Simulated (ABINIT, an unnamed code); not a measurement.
## Quasiparticle gap of CsNbN2 (Fd-3m) in ABINIT

Aim: the G0W0 gap of CsNbN2 (Fd-3m) on PBEsol, step by step.

Method: PBEsol and many-body steps on it, plane waves, in ABINIT 10.8.3.

### 1. Starting point

It takes space group Fd-3m (No. 227, cubic). Conventional cell: a = 8.962 Å, b = 8.962 Å, c = 8.962 Å, α = 90.00°, β = 90.00°, γ = 90.00°. Cs has 12 N at 3.72 Å and 4 Cs at 3.88 Å and 4 Nb at 3.88 Å nearest. Nb has 4 N at 1.94 Å nearest. N has 2 Nb at 1.94 Å and 6 Cs at 3.72 Å nearest. Farther neighbours and most contacts between anions are not listed.

The cell and positions are those that the Materials Project relaxed with its own functionals (PBE, PBE+U or r2SCAN), kept fixed. Spin-orbit coupling is left out unless a step names it.

### 2. Ground state

This step: ABINIT 10.8.3; DFT, PBEsol, plane waves, norm-conserving pseudopotentials.

The ground-state density comes first.

run.abi

```
acell 3*1.0 Angstrom
rprim 
  -0.000000000000 4.481159291200 4.481159291200
  4.481159291200 -0.000000000000 4.481159291200
  4.481159291200 4.481159291200 -0.000000000000
ntypat 3
znucl 55 41 7
natom 8
typat 1 1 2 2 3 3 3 3
xred 
  0.250000000000 0.250000000000 0.250000000000
  0.000000000000 0.000000000000 -0.000000000000
  0.750000000000 0.750000000000 0.750000000000
  0.500000000000 0.500000000000 0.500000000000
  0.625000000000 0.625000000000 0.625000000000
  0.125000000000 0.625000000000 0.625000000000
  0.625000000000 0.125000000000 0.625000000000
  0.625000000000 0.625000000000 0.125000000000
pp_dirpath "pseudos"
pseudos "Cs.upf, Nb.upf, N.upf"
ecut 37
ngkpt 4 4 4
nshiftk 1
shiftk 0 0 0
kptopt 1
chksymbreak 0
nband 40
occopt 1
tolvrs 1e-10
nstep 60
prtwf 0
optforces 0
optstress 0
indata_prefix "in"
outdata_prefix "out"
tmpdata_prefix "tmp"
```

The run is started by

```console
OMP_NUM_THREADS=1 mpirun -n 4 abinit run.abi > log
```

Numbers of over 12 decimals in the logs are rounded to 6 here.

What it wrote:

```text
.Version 10.8.3 of ABINIT. v10.8.2 released Aug 2026.

 Symmetries : space group Fd -3 m (#227); Bravais cF (face-center cubic)
================================================================================
 Values of the parameters that define the memory need of the present run
     intxc =       0    ionmov =       0      iscf =       7    lmnmax =       8
     lnmax =       8     mgfft =      72  mpssoang =       4    mqgrid =    3001
     natom =       8  nloc_mem =       1    nspden =       1   nspinor =       1
    nsppol =       1      nsym =      48    n1xccc =    2501    ntypat =       3
    occopt =       1   xclevel =       2
-    mband =          40        mffmem =           1         mkmem =           2
       mpw =       13116          nfft =      373248          nkpt =           8
================================================================================
  Rough estimation (10% accuracy) of disk space for files :
================================================================================

--------------------------------------------------------------------------------
------------- Echo of variables that govern the present computation ------------
--------------------------------------------------------------------------------
 -outvars: echo values of preprocessed input variables --------
            acell      1.8897261259E+00  1.8897261259E+00  1.8897261259E+00 Bohr

      chksymbreak           0
             ecut      3.70000000E+01 Hartree
-          fftalg         312

              ixc     -116133
              kpt      0.00000000E+00  0.00000000E+00  0.00000000E+00
                       2.50000000E-01  0.00000000E+00  0.00000000E+00
                       5.00000000E-01  0.00000000E+00  0.00000000E+00
                       2.50000000E-01  2.50000000E-01  0.00000000E+00
                       5.00000000E-01  2.50000000E-01  0.00000000E+00
                      -2.50000000E-01  2.50000000E-01  0.00000000E+00
                       5.00000000E-01  5.00000000E-01  0.00000000E+00
                      -2.50000000E-01  5.00000000E-01  2.50000000E-01
         kptrlatt        4    0    0      0    4    0      0    0    4
          kptrlen      4.79031683E+01
P           mkmem           2
            natom           8
            nband          40
            ngfft          72      72      72
             nkpt           8
            nstep          60
             nsym          48
           ntypat           3
              occ      2.000000  2.000000  2.000000  2.000000  2.000000  2.000000
                       2.000000  2.000000  2.000000  2.000000  2.000000  2.000000
                       2.000000  2.000000  2.000000  2.000000  2.000000  2.000000
                       2.000000  2.000000  2.000000  2.000000  2.000000  2.000000
                       2.000000  2.000000  2.000000  2.000000  2.000000  2.000000
                       2.000000  2.000000  0.000000  0.000000  0.000000  0.000000
                       0.000000  0.000000  0.000000  0.000000
        optforces           0
        optstress           0
            prtwf           0
            rprim     -0.0000000000E+00  4.4811592912E+00  4.4811592912E+00
                       4.4811592912E+00 -0.0000000000E+00  4.4811592912E+00
                       4.4811592912E+00  4.4811592912E+00 -0.0000000000E+00
          spgroup         227

           tolvrs      1.00000000E-10

             xred      2.5000000000E-01  2.5000000000E-01  2.5000000000E-01
                       0.0000000000E+00  0.0000000000E+00  0.0000000000E+00
[...]
znucl       55.00000   41.00000    7.00000

================================================================================

 chkinp: Checking input parameters for consistency.

================================================================================
== DATASET  1 ==================================================================
-   mpi_nproc: 4, omp_nthreads: 1 (-1 if OMP is not activated)

--- !DatasetInfo
iteration_state: {dtset: 1, }
dimensions: {natom: 8, nkpt: 8, mband: 40, nsppol: 1, nspinor: 1, nspden: 1, mpw: 13116, }
cutoff_energies: {ecut:  37.0, pawecutdg:  -1.0, }
electrons: {nelect:   6.40000000E+01, charge:   0.00000000E+00, occopt:   1.00000000E+00, tsmear:   1.00000000E-02, }

 Real(R)+Recip(G) space primitive vectors, cartesian coordinates (Bohr,Bohr^-1):
 R(1)=  0.0000000  8.4681638  8.4681638  G(1)= -0.0590447  0.0590447  0.0590447
 R(2)=  8.4681638  0.0000000  8.4681638  G(2)=  0.0590447 -0.0590447  0.0590447
 R(3)=  8.4681638  8.4681638  0.0000000  G(3)=  0.0590447  0.0590447 -0.0590447
 Unit cell volume ucvol=  1.2145006E+03 bohr^3
 Angles (23,13,12)=  6.00000000E+01  6.00000000E+01  6.00000000E+01 degrees

 getcut: wavevector=  0.0000  0.0000  0.0000  ngfft=  72  72  72
         ecut(hartree)=     37.000   => boxcut(ratio)=   2.19565

--- Pseudopotential description ------------------------------------------------
- Cs Generated using ONCVPSP code by D. R. Hamann
- 55.00000   9.00000  180301                  znucl, zion, pspdat
12 -116133 3 -1 2384                          pspcod,pspxc,lmax,lloc,mmax
     nproj     2     2     2     2
  pspatm : epsatm=   22.12462466
         --- l  ekb(1:nproj) -->
[...]
pspatm: atomic psp has been read  and splines computed

[...]
- N Generated using ONCVPSP code by D. R. Hamann
-  7.00000   5.00000  180301                  znucl, zion, pspdat
12 -116133 1 -1 1058                          pspcod,pspxc,lmax,lloc,mmax
     nproj     2     2     0     0
  pspatm : epsatm=    5.26508482
         --- l  ekb(1:nproj) -->
[...]
pspatm: atomic psp has been read  and splines computed

   6.18525869E+03                                ecore*ucvol(ha*bohr**3)
--------------------------------------------------------------------------------

_setup2: Arith. and geom. avg. npw (full set) are   13061.328   13061.308

================================================================================

--- !BeginCycle
iteration_state: {dtset: 1, }
solver: {iscf: 7, nstep: 60, nline: 4, wfoptalg: 0, }
tolerances: {tolvrs: 1.00E-10, }

     iter   Etot(hartree)      deltaE(h)  residm     vres2
 ETOT  1  -211.46779185291    -2.115E+02 7.661E-02 8.437E+03
 ETOT  2  -207.14423238963     4.324E+00 4.034E-02 2.998E+04
 ETOT  3  -212.76647214751    -5.622E+00 1.310E-02 5.273E+02
 ETOT  4  -212.81926756451    -5.280E-02 1.564E-02 1.578E+02
 ETOT  5  -212.84165679426    -2.239E-02 1.276E-03 2.187E+00
 ETOT  6  -212.84170145432    -4.466E-05 1.120E-03 6.288E-01
 ETOT  7  -212.84176148901    -6.003E-05 4.483E-04 3.929E-02
 ETOT  8  -212.84176550794    -4.019E-06 4.609E-04 2.763E-03
 ETOT  9  -212.84176582311    -3.152E-07 4.057E-04 7.851E-05
 ETOT 10  -212.84176583551    -1.240E-08 4.550E-04 1.539E-06
 ETOT 11  -212.84176583567    -1.608E-10 3.481E-04 2.665E-07
 ETOT 12  -212.84176583570    -2.211E-11 3.294E-04 1.535E-09
 ETOT 13  -212.84176583573    -3.158E-11 2.328E-04 1.416E-09
 ETOT 14  -212.84176583571     2.350E-11 2.044E-04 4.779E-11

 At SCF step   14       vres2   =  4.78E-11 < tolvrs=  1.00E-10 =>converged.

--- !ResultsGS
iteration_state: {dtset: 1, }
comment   : Summary of ground state results
lattice_vectors:
- [ -0.0000000,   8.4681638,   8.4681638, ]
- [  8.4681638,  -0.0000000,   8.4681638, ]
- [  8.4681638,   8.4681638,  -0.0000000, ]
lattice_lengths: [  11.97579,   11.97579,   11.97579, ]
lattice_angles: [ 60.000,  60.000,  60.000, ] # degrees, (23, 13, 12)
lattice_volume:   1.2145006E+03
convergence: {deltae:  2.350E-11, res2:  4.779E-11, residm:  2.044E-04, diffor:  0.000E+00, }
etotal    :  -2.12841766E+02
entropy   :   0.00000000E+00
fermie    :   1.83061539E-01
cartesian_stress_tensor: null
pressure_GPa: null
xred      :
- [  2.5000E-01,   2.5000E-01,   2.5000E-01, Cs]
- [  0.0000E+00,   0.0000E+00,   0.0000E+00, Cs]
- [  7.5000E-01,   7.5000E-01,   7.5000E-01, Nb]
- [  5.0000E-01,   5.0000E-01,   5.0000E-01, Nb]
- [  6.2500E-01,   6.2500E-01,   6.2500E-01,  N]
- [  1.2500E-01,   6.2500E-01,   6.2500E-01,  N]
- [  6.2500E-01,   1.2500E-01,   6.2500E-01,  N]
- [  6.2500E-01,   6.2500E-01,   1.2500E-01,  N]
cartesian_forces: null
force_length_stats: {min: null, max: null, mean: null, }

 Integrated electronic density in atomic spheres:
 ------------------------------------------------
 Atom  Sphere_radius  Integrated_density
[...]
================================================================================

 ----iterations are completed or convergence reached----

 Mean square residual over all n,k,spin=   14.185E-07; max=  20.441E-05
 reduced coordinates (array xred) for    8 atoms
[...]
0.500000000000      0.500000000000      0.500000000000
       0.625000000000      0.625000000000      0.625000000000
       0.125000000000      0.625000000000      0.625000000000
       0.625000000000      0.125000000000      0.625000000000
       0.625000000000      0.625000000000      0.125000000000
 rms dE/dt=  0.0000E+00; max dE/dt=  0.0000E+00; dE/dt below (all hartree)
    1       0.000000000000      0.000000000000      0.000000000000
    2       0.000000000000      0.000000000000      0.000000000000
    3       0.000000000000      0.000000000000      0.000000000000
    4       0.000000000000      0.000000000000      0.000000000000
    5       0.000000000000      0.000000000000      0.000000000000
    6       0.000000000000      0.000000000000      0.000000000000
    7       0.000000000000      0.000000000000      0.000000000000
    8       0.000000000000      0.000000000000      0.000000000000

 cartesian coordinates (angstrom) at end:
    1      2.240580     2.240580     2.240580
    2      0.000000     0.000000     0.000000
    3      6.721739     6.721739     6.721739
    4      4.481159     4.481159     4.481159
    5      5.601449     5.601449     5.601449
    6      5.601449     3.360869     3.360869
    7      3.360869     5.601449     3.360869
    8      3.360869     3.360869     5.601449
 length scales=  1.889726125908  1.889726125908  1.889726125908 bohr
              =  1.000000000000  1.000000000000  1.000000000000 angstroms
 prteigrs : about to open file out_EIG
 Fermi (or HOMO) energy (hartree) =   0.18306   Average Vxc (hartree)=  -0.34930
 Eigenvalues (hartree) for nkpt=   8  k points:
 kpt#   1, nband= 40, wtk=  0.01563, kpt=  0.0000  0.0000  0.0000 (reduced coord)
  -1.80812   -1.80796   -0.93781   -0.93781   -0.93781   -0.93528   -0.93528   -0.93528
  -0.61977   -0.61032   -0.28203   -0.25294   -0.25294   -0.25294   -0.14169   -0.14169
  -0.14169   -0.12250   -0.12250   -0.12250    0.05097    0.05097    0.05097    0.05369
   0.05369    0.07644    0.13857    0.13857    0.13857    0.18257    0.18257    0.18257
   0.24145    0.24145    0.27330    0.27330    0.27330    0.27588    0.36356    0.36356
 prteigrs : prtvol=0 or 1, do not print more k-points.

--- !EnergyTerms
iteration_state     : {dtset: 1, }
comment             : Components of total free energy in Hartree
kinetic             :  7.38735474953955E+01
hartree             :  5.76704582588532E+01
xc                  : -5.15606317115551E+01
Ewald energy        : -1.28779687581592E+02
psp_core            :  5.09284107833449E+00
local_psp           : -1.87716138953428E+02
non_local_psp       :  1.85778455782872E+01
total_energy        : -2.12841765835705E+02
total_energy_eV     : -5.79171949943201E+03
band_energy         : -2.21946206249440E+01

== END DATASET(S) ==============================================================
================================================================================

 -outvars: echo values of variables after computation  --------
           etotal     -2.1284176584E+02
            nband          40
             nkpt           8
          spgroup         227
 [... the other variables as echoed above ...]

 Calculation completed.
```

Elapsed: 3 min, on 4 MPI ranks of Intel Xeon Platinum 8259CL at 2.50GHz (Skylake/Cascade Lake), shared host; peak memory 0.82 GiB; 12 min of CPU time.

Numbers from this step:

| Quantity | Value |
| --- | --- |
| total energy | -5791.7195 eV |
| gap | 1.589 eV |
| k of the valence top | 0.5, 0, 0 |
| k of the conduction bottom | 0, 0, 0 |
| least direct gap | 1.602 eV |

The gap is indirect, with the least direct gap 0.013 eV higher.

(Part 1 of 3 ends here.)

[Paths, hosts, dates, memory and timing lines, banners, echoed tables and standing remarks are left out of the program output.]

[Logs are printed without paths, hosts, clocks, repeated set-up lines and the standing remarks that a program may print on its own settings, such as how far it seeks lower states.]

[Runs of the session that timed out or met a known fault of the program may be left out.]

[Hosts, paths, dates, database ids (printed as entryN), source tags and the programs' standing remarks are cut or masked in the printed files.]

[G0W0 gaps are taken among the corrected bands and points alone; a level outside them can change the order at an edge.]

[Where the unnamed code stands beside ABINIT at settings called matched, ABINIT's density can come from a denser mesh and the files from another edition; pairs whose starting gaps differed by over 0.03 eV were left out, so agreement reads better than it is.]
